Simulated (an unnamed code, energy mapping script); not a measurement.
# GdSe: energy mapping under HSE06

Wanted: the magnetic order of GdSe, its couplings and an estimate of its ordering temperature, by HSE06.

Main program and level: unnamed code; HSE06; plane waves, collinear spin, no spin–orbit coupling.

### 1. The starting structure

The structure is cubic, space group Fm-3m (No. 225). The conventional cell has a = 5.771 Å, b = 5.771 Å, c = 5.771 Å, α = 90.00°, β = 90.00°, γ = 90.00°. Nearest to Gd lie 6 Se at 2.89 Å. Se has 6 Gd at 2.89 Å nearest. Farther neighbours and most contacts between anions are not listed.

Coordinates:

```cif
data_structure
_symmetry_space_group_name_H-M 'Fm-3m'
_symmetry_Int_Tables_number 225
_cell_length_a 5.7710
_cell_length_b 5.7710
_cell_length_c 5.7710
_cell_angle_alpha 90.000
_cell_angle_beta 90.000
_cell_angle_gamma 90.000
_cell_volume 192.20
loop_
_atom_site_label
_atom_site_type_symbol
_atom_site_symmetry_multiplicity
_atom_site_Wyckoff_symbol
_atom_site_fract_x
_atom_site_fract_y
_atom_site_fract_z
_atom_site_occupancy
Gd1 Gd 4 a 0.00000 0.00000 0.00000 1
Se1 Se 4 b 0.50000 0.00000 0.00000 1
```

A hybrid functional removes part of the self-interaction of all shells with no element-specific parameter, at many times the cost.

### 2. Parallel start in cell A (4 atoms)

Each cell gets its own parallel run on the same mesh, so that most of the mesh error cancels in the differences.

File input.yaml:

```yaml
crystal:
  lattice:
    - [0.0, -2.8855, -2.8855]
    - [-2.8855, 0.0, -2.8855]
    - [2.8855, 2.8855, -5.771]
  atoms:
    - { symbol: Gd, position: [0.5, 0.5, 0.5], spin: 7.0 }
    - { symbol: Gd, position: [0.0, 0.0, 0.0], spin: 7.0 }
    - { symbol: Se, position: [0.75, 0.75, 0.75] }
    - { symbol: Se, position: [0.25, 0.25, 0.25] }
magnetization:
  spin_polarized: true
kpoints:
  mp_grid: { grid: [6, 6, 6] }
hamiltonian:
  xc: hse06
scf:
  occupations: { method: fermi_dirac, width: 0.05 }
output:
  eigenvalues: true
```

On the command line:

```sh
> dft run input.yaml --threads 4 --pin off --max-ram 8192MiB --backend cpu --events-out ev --progress --plain --runs-dir out
```

Numbers of over 12 decimals in the logs are rounded to 6 here.

Output:

```text
Engine: dft, aarch64-unknown-linux-gnu
Pseudopotentials: kind: paw
Pseudopotential: Gd, paw, valence charge 18, recommended cutoff 420 eV (normal), Gd.paw
Pseudopotential: Se, paw, valence charge 16, recommended cutoff 420 eV (normal), Se.paw
Functional definition: HSE06
  parameter a = 0.25
  parameter omega = 0.11/bohr
  exchange = pbe_x - a*pbe_x_sr(omega) + a*exact_x_sr(omega)
  correlation = pbe_c
Crystal: 4 atoms, lattice volume = 96.100 Å³
Basis set: ecut = 420 eV, 1901 PW (Γ)
Bands: 50, of which v1, the nominal top of the filled ones, is band 34 counted from 1 (33 counted from 0)
Symmetry: 24 space group operations
Space group: Fm-3m (ITA 225), of the structure as read, at distance tolerance 4.6e-5 Å
Magnetic group: BNS 225.116 (UNI 1618), of the structure as read, at distance tolerance 4.6e-5 Å
k-points: 32 of 216
Non-local potential: Gd, projectors of the file, l = 0: 3, l = 1: 2, l = 2: 2, l = 3: 3
Non-local potential: Se, projectors of the file, l = 0: 2, l = 1: 2, l = 2: 3, l = 3: 1
PAW form: soft (Blöchl's): semilocal exchange-correlation on the pseudo side does not see the compensation charge
PAW frozen core: Gd, regenerated for the run's functional, and the local potential with it (the file was generated under x = pbe(κ = 0.804, μ = 0.219515), c = pbe(β = 0.066725))
PAW frozen core: Se, regenerated for the run's functional, and the local potential with it (the file was generated under x = pbe(κ = 0.804, μ = 0.219515), c = pbe(β = 0.066725))
PAW one-centre angular grid: Gd, 590 points (default); XC on 96 Gauss nodes
PAW one-centre angular grid: Se, 590 points (default); XC on 64 Gauss nodes
Initial density: superposition of atomic densities (chi_scale 0.1, normalization cell, long waves kept (reshape's long-wave potential 0.00 eV rms))
Starting moments: Σ|m| = 14 μB on 2 of 4 sites
Initial wavefunctions: pseudopotential atomic-orbital guess
Functional: x = pbe(κ = 0.804, μ = 0.219515), c = pbe(β = 0.066725), warm-up for x = pbe(κ = 0.804, μ = 0.219515) + 0.25 (exact − pbe) at short range (hse, ω = 0.207870 Å⁻¹), c = pbe(β = 0.066725); HSE06 as pw.x's `hse` composes it (authors' and Libxc's form: `xc: wpbeh`)
SCF iter   1: F=—  HF=-29612.908304 eV  |F-HF|=—  |Δ(HF+E_count)|=         —  Δρ=2.19e-1 (↑2.19e-1 ↓1.44e-1)  dr2=1.22e2  dr2_m=7.62e0  M=10.264 μB ∫|m|=10.270 μB  β_m=0.07  ethr=1.00e-1  ⟨swp⟩=4.8  Hψ=7599  notcnv=0
Mixer restart at iter 1: flushing history
preconditioner: auto → Kerker (q_TF=auto, 2.575 Å⁻¹)  [metal: Δε(μ)=0.006 eV  Ē_g=11.468 eV  σ=0.050 eV  W_gap=0.03  n_scr=28 (ndim 8)  ℏωp=25.1 eV  f_vac=0.000  D(μ)=41.12/eV (n_scr^D=1104)]
spin=Collinear: Kerker preconditioning applied to the charge; magnetization (m = ρ↑ − ρ↓) channel mixes plain (no charge-response kernel on spin).
SCF iter   2: F=—  HF=-29608.086535 eV  |F-HF|=—  |Δ(HF+E_count)|=    4.82e0  Δρ=1.99e-1 (↑1.99e-1 ↓1.27e-1)  dr2=1.87e1  dr2_m=2.17e1  M=12.236 μB ∫|m|=12.637 μB  β_m=0.93  ethr=1.00e-1  ⟨swp⟩=2.1  Hψ=6404  notcnv=0  defer=2
Mixer restart at iter 2: flushing history
SCF iter   3: F=—  HF=-29605.961674 eV  |F-HF|=—  |Δ(HF+E_count)|=    2.12e0  Δρ=1.08e-1 (↑6.56e-2 ↓1.08e-1)  dr2=2.72e0  dr2_m=6.18e0  M=13.610 μB ∫|m|=13.869 μB  β_m=0.54  ethr=2.75e-2  ⟨swp⟩=3.6  Hψ=7381  notcnv=0  defer=9
Mixer restart at iter 3: flushing history
SCF iter   4: F=—  HF=-29604.557567 eV  |F-HF|=—  |Δ(HF+E_count)|=    1.40e0  Δρ=3.90e-2 (↑3.13e-2 ↓3.90e-2)  dr2=1.96e0  dr2_m=7.67e-1  M=13.135 μB ∫|m|=13.376 μB  β_m=1.00  ethr=4.00e-3  ⟨swp⟩=3.4  Hψ=7460  notcnv=0  defer=10
SCF iter   5: F=—  HF=-29606.045254 eV  |F-HF|=—  |Δ(HF+E_count)|=    1.49e0  Δρ=1.54e-2 (↑1.54e-2 ↓1.45e-2)  dr2=1.14e0  dr2_m=1.42e-2  M=13.108 μB ∫|m|=13.328 μB  β_m=0.30  ethr=2.89e-3  ⟨swp⟩=2.9  Hψ=6876  notcnv=0  defer=9
Mixer restart at iter 5: flushing history
spin-set hold released at iteration 5 (site moments contracting): the magnetisation degrees of freedom join the quasi-Newton model from the next iteration; the mixer history was flushed
SCF iter   6: F=—  HF=-29608.000178 eV  |F-HF|=—  |Δ(HF+E_count)|=    1.95e0  Δρ=1.91e-2 (↑1.22e-2 ↓1.91e-2)  dr2=5.22e-1  dr2_m=7.88e-2  M=13.374 μB ∫|m|=13.575 μB  β_m=0.61  ethr=1.67e-3  ⟨swp⟩=3.0  Hψ=6562  notcnv=0  defer=6
[...]
eigensolver tolerance schedule: the retry pair's looser diagonalisation over-reported the residual by 0.54 of it (diagonalisation noise at 0.56 of the residual, at the tolerance the schedule requests for it); recorded, not acted on — ethr = c·dr2/N_el stays at c = 1.0e-1
[...]
SCF 1 converged in 17 iterations: F = -29610.032671 eV  dr2 = 1.81e-10
  greatest PAW one-centre occupation: 1.000 electrons in one spin orbital (limit 2), on the Se atom at site 3 (counted from 0), in its partial waves of l = 2
Initial density: handed on by an earlier stage of this run
Starting moments: Σ|m| = 14 μB on 2 of 4 sites; this step starts from the density that it was given
Initial wavefunctions: those handed on with the density
Functional: x = pbe(κ = 0.804, μ = 0.219515) + 0.25 (exact − pbe) at short range (hse, ω = 0.207870 Å⁻¹), c = pbe(β = 0.066725); HSE06 as pw.x's `hse` composes it (authors' and Libxc's form: `xc: wpbeh`)
Exchange kernel: α = 0.2500, screened, ω = 0.2079 Å⁻¹, Wigner–Seitz truncation, v(0) = 1046.8191 eV·Å³, q-mesh 6×6×6, nearest image of the exchange supercell L = 24.48 Å, pair-density grid 24×24×45, without the augmentation charges, whose exchange is taken in its separable form by FFT convolution over the k-point mesh (the finest that the files' search goes to), smooth part of the exact exchange by density-matrix convolution
Frozen-core exchange: fock
[...]
preconditioner: auto → none  [insulator: Δε(μ)=0.117 eV  Ē_g=10.942 eV  σ=0.050 eV  W_gap=0.51  n_scr=28 (ndim 8)  ℏωp=21.4 eV  f_vac=0.000  D(μ)=1.15/eV (n_scr^D=2)]
[...]
preconditioner: auto → Kerker (q_TF=auto, 2.575 Å⁻¹)  [metal: Δε(μ)=0.077 eV  Ē_g=10.943 eV  σ=0.050 eV  W_gap=0.36  n_scr=28 (ndim 8)  ℏωp=21.4 eV  f_vac=0.000  D(μ)=1.21/eV (n_scr^D=2)]
spin=Collinear: Kerker preconditioning applied to the charge; magnetization (m = ρ↑ − ρ↓) channel mixes plain (no charge-response kernel on spin).
[...]
SCF iter   4: F=—  HF=-29618.590676 eV  |F-HF|=—  |Δ(HF+E_count)|=   5.44e-3  Δρ=1.51e-3 (↑1.51e-3 ↓1.03e-3)  dr2=6.66e-3  dr2_m=7.61e-4  M=14.219 μB ∫|m|=14.394 μB  β_m=0.74  ethr=2.61e-5  ⟨swp⟩=3.1  Hψ=6739  notcnv=0
SCF iter   5: F=—  HF=-29618.588810 eV  |F-HF|=—  |Δ(HF+E_count)|=   1.87e-3  Δρ=2.84e-4 (↑2.29e-4 ↓2.84e-4)  dr2=1.33e-4  dr2_m=1.91e-6  M=14.225 μB ∫|m|=14.405 μB  β_m=0.81  ethr=9.74e-6  ⟨swp⟩=3.6  Hψ=7409  notcnv=0
SCF iter   6: F=—  HF=-29618.588961 eV  |F-HF|=—  |Δ(HF+E_count)|=   1.51e-4  Δρ=1.62e-4 (↑1.62e-4 ↓1.52e-4)  dr2=7.10e-5  dr2_m=1.17e-6  M=14.226 μB ∫|m|=14.407 μB  β_m=0.91  ethr=1.29e-7  ⟨swp⟩=4.7  Hψ=9440  notcnv=0
SCF iter   7: F=-29618.588936 eV  HF=-29618.588939 eV  |F-HF|=2.76e-6  |Δ(HF+E_count)|=   2.26e-5  Δρ=2.91e-5 (↑2.91e-5 ↓2.07e-5)  dr2=2.86e-6  dr2_m=8.38e-8  M=14.226 μB ∫|m|=14.408 μB  ethr=9.56e-8  ⟨swp⟩=3.1  Hψ=6564  notcnv=0
SCF 2 stopped early in 7 iterations: F = -29618.588936 eV  dr2 = 2.86e-6
  greatest PAW one-centre occupation: 1.001 electrons in one spin orbital (limit 2), on the Gd atom at site 1 (counted from 0), in its partial waves of l = 0
hybrid outer 1: dexx = +1.423e-1 eV, tail = 8.86e-4 eV
Exchange kernel: α = 0.2500, screened, ω = 0.2079 Å⁻¹, Wigner–Seitz truncation, v(0) = 1046.8191 eV·Å³, q-mesh 6×6×6, nearest image of the exchange supercell L = 24.48 Å, pair-density grid 24×24×45, without the augmentation charges, whose exchange is taken in its separable form by FFT convolution over the k-point mesh (the finest that the files' search goes to), smooth part of the exact exchange by density-matrix convolution
Frozen-core exchange: fock
SCF iter   1: F=—  HF=-29618.589793 eV  |F-HF|=—  |Δ(HF+E_count)|=         —  Δρ=8.49e-5 (↑8.03e-5 ↓8.49e-5)  dr2=2.62e-5  dr2_m=9.77e-7  M=14.225 μB ∫|m|=14.407 μB  β_m=0.30  ethr=6.51e-6  ⟨swp⟩=3.6  Hψ=7091  notcnv=0
preconditioner: auto → Kerker (q_TF=auto, 2.575 Å⁻¹)  [metal: Δε(μ)=0.036 eV  Ē_g=11.071 eV  σ=0.050 eV  W_gap=0.18  n_scr=28 (ndim 8)  ℏωp=21.4 eV  f_vac=0.000  D(μ)=1.41/eV (n_scr^D=2)]
spin=Collinear: Kerker preconditioning applied to the charge; magnetization (m = ρ↑ − ρ↓) channel mixes plain (no charge-response kernel on spin).
SCF iter   2: F=—  HF=-29618.589823 eV  |F-HF|=—  |Δ(HF+E_count)|=   3.07e-5  Δρ=8.36e-5 (↑6.98e-5 ↓8.36e-5)  dr2=2.54e-5  dr2_m=3.87e-7  M=14.225 μB ∫|m|=14.406 μB  β_m=0.40  ethr=3.66e-8  ⟨swp⟩=4.6  Hψ=9286  notcnv=0
SCF iter   3: F=—  HF=-29618.589820 eV  |F-HF|=—  |Δ(HF+E_count)|=   2.89e-6  Δρ=5.48e-5 (↑4.45e-5 ↓5.48e-5)  dr2=1.21e-5  dr2_m=1.27e-7  M=14.225 μB ∫|m|=14.406 μB  β_m=0.70  ethr=3.66e-8  ⟨swp⟩=2.3  Hψ=5454  notcnv=0
iter 4 solved again at ethr=3.39e-10 eV; its pass at ethr=1.78e-8 eV (dr2=2.30e-7 eV) is discarded
SCF iter   4: F=—  HF=-29618.589818 eV  |F-HF|=—  |Δ(HF+E_count)|=   2.56e-6  Δρ=1.06e-5 (↑9.45e-6 ↓1.06e-5)  dr2=2.36e-7  dr2_m=4.19e-9  M=14.225 μB ∫|m|=14.406 μB  β_m=0.80  ethr=3.39e-10  ⟨swp⟩=4.9  Hψ=15339  notcnv=0  defer=5
SCF iter   5: F=-29618.589818 eV  HF=-29618.589818 eV  |F-HF|=2.48e-8  |Δ(HF+E_count)|=   1.95e-9  Δρ=4.18e-6 (↑4.18e-6 ↓4.11e-6)  dr2=5.73e-8  dr2_m=3.61e-10  M=14.225 μB ∫|m|=14.406 μB  ethr=3.27e-10  ⟨swp⟩=4.0  Hψ=6999  notcnv=0  defer=5
SCF 3 converged in 5 iterations: F = -29618.589818 eV  dr2 = 5.73e-8
hybrid outer 2: dexx = +1.385e-5 eV, tail = 5.97e-7 eV, Δε = 2.13e-2 eV (about 8.26e-4 eV left of the loop's levels)
this state was not tested for a lower state beside it, because the functional holds exact exchange (a hybrid, or Hartree-Fock), whose exchange loop this test does not read (fock_operator); the stability check (scf.self_checks: high) cannot read this state: a pseudopotential is PAW: the check reads norm-conserving sets alone
hybrid SCF converged: 2 outer / 12 inner (+17 warm-up), last move |dexx| = 1.39e-5 eV, tail = 5.97e-7 eV
Magnetization: 14.2248 μB (41.1124 up, 26.8876 down)
Absolute magnetization: 14.3997 μB (∫|ρ↑−ρ↓|, with the PAW one-centre terms)
Spin contamination: 0.0222 ħ² per cell (⟨S²⟩ above its minimum at these occupations)
Per-site moments (μB) at R_I (Å): [(7.045122, 1.190269), (7.045122, 1.19026875), (-0.042318, 1.190269), (-0.042318, 1.19026875)]
Free energy (F): -29618.589817 eV
Frozen-core exchange: fock
Harris-Foulkes:  -29618.589817 eV  (|F-HF|=2.48e-8)
Internal energy: -29618.578455 eV  (E = F + TS)
E sigma→0 (E₀):  -29618.584136 eV
Entropy (-TS):   -0.011363 eV (-2.841 meV/atom)
Fermi energy:    14.742072 eV
--- Per-component energies (eV) ---
  E_band       = -814.856170
  E_kinetic    = 1045.634955
  E_local      = -8282.203471  (includes V_loc(G=0)·N_el)
  E_nonlocal   = -621.487025
  E_hartree    = 3842.640223
  E_xc         = -543.321008
  E_vxc        = -563.503536  (∫ρ·V_xc dr)
  E_exx        = -253.763361  (= α·E_x^exact, valence–valence)
  E_paw        = -16603.406654  (= ΣΔE_a)
  E_vpaw       = 428.956716  (= ΣTr[D̂ρ^β])
  E_aug_tail   = -0.001222  (compensation charges beyond the density's cutoff)
  E_ewald      = -8201.400659
  E_core_change = -1.270232  (= ΣΔE_core)
  E_smearing   = -0.011363  (= −TS)
  E_closure    = 0.000000  (closes the sum)
  Σ components = -29618.589817   (vs F -29618.589817, Δ=-3.64e-12)
--- Band table (eV; the first three rows and the last of 64) ---
  k-point 0 ↑: bands = [... 30 lower, 5.6445, 5.6445, 5.6455, 5.6539, 6.7382, 8.8434, 8.8434, 11.2332, ... 12 higher]
  k-point 1 ↑: bands = [... 30 lower, 5.6413, 5.6413, 5.6441, 5.6454, 6.9842, 8.9509, 8.9509, 10.7028, ... 12 higher]
  k-point 2 ↑: bands = [... 30 lower, 5.6328, 5.6328, 5.6443, 5.6451, 7.6315, 9.2638, 9.2638, 9.6432, ... 12 higher]
  k-point 31 ↓: bands = [... 30 lower, 17.3048, 17.3048, 17.3886, 17.3886, 17.5138, 17.5138, 17.6376, 17.6376, ... 12 higher]
```

Run time: 1.7 min. Hardware: 4 threads of Arm Neoverse V2, shared host; peak memory 4.3 GiB; 6.1 min of CPU time.

Spin moment in the sphere by atom:

```
atom  spin moment in the sphere (μB)
 Gd1                            7.05
 Gd2                            7.05
 Se3                           -0.04
 Se4                           -0.04
```

The run ends ferromagnetic.

### 3. Run 2 (compensated +−; cell A, 4 atoms)

This order reverses 6 of the 12 neighbours at 4.08 Å and 6 of the 6 neighbours at 5.77 Å, counted for an average magnetic atom.

Edit input.yaml of step 2 so:

```diff
@@ -7,3 +7,3 @@
     - { symbol: Gd, position: [0.5, 0.5, 0.5], spin: 7.0 }
-    - { symbol: Gd, position: [0.0, 0.0, 0.0], spin: 7.0 }
+    - { symbol: Gd, position: [0.0, 0.0, 0.0], spin: -7.0 }
     - { symbol: Se, position: [0.75, 0.75, 0.75] }
```

Output:

```text
[...]
Crystal: 4 atoms, lattice volume = 96.100 Å³
Basis set: ecut = 420 eV, 1901 PW (Γ)
Bands: 50, of which v1, the nominal top of the filled ones, is band 34 counted from 1 (33 counted from 0)
Symmetry: 12 space group operations
[...]
k-points: 32 of 216
[...]
Starting moments: Σ|m| = 14 μB on 2 of 4 sites
Starting magnetic order: antiferromagnet; a translation exchanges its spin sublattices: spin-degenerate at every k-point
[...]
the translation (0.5, 0.5, 0.5) carries every atom to within crystal.symmetry.tolerance of an atom of its element with the starting moment reversed, but both spin channels are solved: under a hybrid functional one channel is solved only on norm-conserving pseudopotentials (hamiltonian.pseudopotentials.kind)
SCF iter   1: F=—  HF=-29612.965977 eV  |F-HF|=—  |Δ(HF+E_count)|=         —  Δρ=1.81e-1 (↑1.81e-1 ↓1.81e-1)  dr2=1.12e2  dr2_m=8.28e0  M=0.001 μB ∫|m|=9.842 μB  β_m=0.08  ethr=1.00e-1  ⟨swp⟩=5.1  Hψ=7640  notcnv=0
[...]
SCF iter  25: F=-29610.100643 eV  HF=-29610.100643 eV  |F-HF|=6.18e-10  |Δ(HF+E_count)|=  1.67e-10  Δρ=4.07e-7 (↑4.07e-7 ↓3.09e-7)  dr2=5.42e-10  dr2_m=4.07e-11  M=0.000 μB ∫|m|=14.122 μB  ethr=1.98e-12  ⟨swp⟩=3.4  Hψ=6063  notcnv=0
SCF 1 converged in 25 iterations: F = -29610.100643 eV  dr2 = 5.42e-10
[...]
Frozen-core exchange: fock
[...]
SCF 2 stopped early in 6 iterations: F = -29618.668911 eV  dr2 = 2.47e-5
[...]
hybrid outer 1: dexx = +1.308e-1 eV, tail = 9.03e-4 eV
[...]
Frozen-core exchange: fock
[...]
SCF 3 converged in 5 iterations: F = -29618.669757 eV  dr2 = 3.86e-8
[...]
Magnetization: 0.0000 μB (34.0000 up, 34.0000 down)
Absolute magnetization: 14.8101 μB (∫|ρ↑−ρ↓|, with the PAW one-centre terms)
[...]
Per-site moments (μB) at R_I (Å): [(7.129017, 1.190269), (-7.129018, 1.19026875), (1.8546287010535084e-7, 1.190269), (1.854628703809028e-7, 1.19026875)]
Free energy (F): -29618.669753 eV
Frozen-core exchange: fock
[...]
Internal energy: -29618.660517 eV  (E = F + TS)
E sigma→0 (E₀):  -29618.665135 eV
Entropy (-TS):   -0.009236 eV (-2.309 meV/atom)
Fermi energy:    14.656185 eV
[...]
--- Band table (eV; the first three rows and the last of 64) ---
  k-point 0 ↑: bands = [... 30 lower, 11.0136, 11.0342, 11.0342, 14.5039, 14.5120, 14.5120, 15.6271, 15.6271, ... 12 higher]
  k-point 1 ↑: bands = [... 30 lower, 10.5531, 10.8085, 10.8085, 14.5321, 14.6425, 14.6425, 15.9441, 15.9441, ... 12 higher]
  k-point 2 ↑: bands = [... 30 lower, 9.5869, 10.3113, 10.3113, 14.5289, 14.9554, 14.9554, 15.6378, 16.6457, ... 12 higher]
  k-point 31 ↓: bands = [... 30 lower, 8.9913, 9.2062, 9.2276, 15.2103, 15.2233, 16.1233, 16.6565, 17.4030, ... 12 higher]
```

It took 98 s on 4 threads; peak memory 4.3 GiB; 6.1 min of CPU time.

Spin moment in the sphere by atom:

```
atom  spin moment in the sphere (μB)
 Gd1                            7.13
 Gd2                           -7.13
 Se3                            0.00
 Se4                            0.00
```

The run ends antiferromagnetic, 40.50 meV a magnetic atom below the parallel order of its cell (energies taken at zero occupation width, not the printed F).

[end of part 1 of 2]

[Logs and program files are shortened in this print: banners, set-up blocks, solver, clock and traceback lines can be left out without a mark of their own.]

[Logs are printed without paths, hosts, clocks, repeated set-up lines and the standing remarks that a program may print on its own settings, such as how far it seeks lower states.]

[Hosts, paths, dates, database ids (printed as entryN), source tags and the programs' standing remarks are cut or masked in the printed files.]

[Where a cell is said to come from a database of computed structures, the database is the Materials Project.]
